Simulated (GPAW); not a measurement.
AlWO4 (Cmmm) has these O sites:
A. atom 3: 1 Al at 1.89 Å and 2 W at 2.01 Å (distorted trigonal planar, site symmetry m2m), then 4 O at 2.67 Å and 4 O at 2.77 Å
B. atom 5: 2 Al at 1.89 Å and 1 W at 1.91 Å (distorted trigonal planar, site symmetry 2mm), then 1 O at 2.52 Å and 4 O at 2.67 Å

Their O K edges were computed (GPAW, LDA, excited-electron core hole (neutral cell), 30-atom cell with 6.6 Å between holes, 4×3×4 k points, dipole transitions, Gaussian full width 0.9 eV up to 4 eV, rising linearly to 3.5 eV at 25 eV, without spin-orbit coupling) and are given in random order.

On one photon-energy scale, from the lowest onset; each scaled to a mean of 1 over its first 20 eV.

| E (eV) | spectrum 1 | spectrum 2 |
| --- | --- | --- |
| -2.0 | 0.00 | 0.00 |
| -1.5 | 0.00 | 0.00 |
| -1.0 | 0.00 | 0.01 |
| -0.5 | 0.07 | 0.11 |
| 0.0 | 0.50 | 0.52 |
| 0.5 | 1.03 | 0.79 |
| 1.0 | 0.74 | 0.69 |
| 1.5 | 0.33 | 0.61 |
| 2.0 | 0.13 | 0.46 |
| 2.5 | 0.04 | 0.33 |
| 3.0 | 0.01 | 0.16 |
| 3.5 | 0.02 | 0.58 |
| 4.0 | 0.17 | 2.05 |
| 4.5 | 0.63 | 2.11 |
| 5.0 | 1.12 | 1.09 |
| 5.5 | 1.24 | 0.79 |
| 6.0 | 1.14 | 0.87 |
| 6.5 | 1.21 | 1.00 |
| 7.0 | 1.60 | 1.17 |
| 7.5 | 2.04 | 1.35 |
| 8.0 | 2.33 | 1.49 |
| 8.5 | 2.71 | 1.70 |
| 9.0 | 3.02 | 1.93 |
| 9.5 | 2.87 | 2.03 |
| 10.0 | 2.48 | 2.04 |
| 10.5 | 2.21 | 2.09 |
| 11.0 | 2.03 | 2.13 |
| 11.5 | 1.77 | 1.94 |
| 12.0 | 1.44 | 1.53 |
| 12.5 | 1.11 | 1.09 |
| 13.0 | 0.86 | 0.78 |
| 13.5 | 0.68 | 0.63 |
| 14.0 | 0.54 | 0.58 |
| 14.5 | 0.43 | 0.54 |
| 15.0 | 0.34 | 0.50 |
| 15.5 | 0.28 | 0.45 |
| 16.0 | 0.24 | 0.41 |
| 16.5 | 0.24 | 0.39 |
| 17.0 | 0.25 | 0.40 |
| 17.5 | 0.29 | 0.43 |
| 18.0 | 0.35 | 0.47 |
| 18.5 | 0.42 | 0.53 |
| 19.0 | 0.48 | 0.57 |
| 19.5 | 0.53 | 0.60 |
| 20.0 | 0.55 | 0.62 |
| 20.5 | 0.56 | 0.62 |
| 21.0 | 0.55 | 0.61 |
| 21.5 | 0.55 | 0.60 |
| 22.0 | 0.56 | 0.58 |
| 22.5 | 0.60 | 0.56 |
| 23.0 | 0.65 | 0.54 |
| 23.5 | 0.71 | 0.52 |
| 24.0 | 0.78 | 0.50 |
| 24.5 | 0.84 | 0.49 |
| 25.0 | 0.87 | 0.50 |
| 25.5 | 0.89 | 0.51 |
| 26.0 | 0.87 | 0.53 |
| 26.5 | 0.84 | 0.55 |
| 27.0 | 0.80 | 0.56 |
| 27.5 | 0.75 | 0.59 |
| 28.0 | 0.70 | 0.62 |
| 28.5 | 0.66 | 0.66 |
| 29.0 | 0.63 | 0.73 |
| 29.5 | 0.61 | 0.82 |
| 30.0 | 0.61 | 0.94 |
| 30.5 | 0.63 | 1.06 |
| 31.0 | 0.65 | 1.18 |
| 31.5 | 0.68 | 1.28 |
| 32.0 | 0.73 | 1.36 |

Which spectrum belongs to which site?

Spectrum 1 is B (onset at +0.09 eV, maxima 0.5 eV (1.04), 5.3 eV (1.24) and 9.0 eV (3.04) above its own zero). Spectrum 2 is A (onset at +0.00 eV, maxima 0.5 eV (0.79), 4.3 eV (2.38) and 10.9 eV (2.13) above its own zero).

Wall times of the underlying runs (GPAW, LDA, AlWO4, cutoff 500 eV), all on 4 MPI ranks of Arm Neoverse V2, shared host:

| run | atoms | k-mesh | spectrum's k-mesh | empty bands | core hole | runs | wall time |
| --- | --- | --- | --- | --- | --- | --- | --- |
| SCF | 6 | 6×6×9 | – | – | – | 1 | 13 s |
| core-level spectrum | 30 | 3×3×3 | 4×3×4 | 204 | XCH | 2 | 9.8 to 14 min each |

[Hosts, paths, dates, database ids (printed as entryN), source tags and the programs' standing remarks are cut or masked in the printed files.]

[Lists of maxima count a maximum above −3 eV only where it reaches 4 % of the highest in the window and stands out from its surroundings by 2 % of it (1.5 % where it reaches 55 %); shoulders and weaker maxima are passed over, and of the rest the first, up to two pre-edge ones and the few strongest are named.]
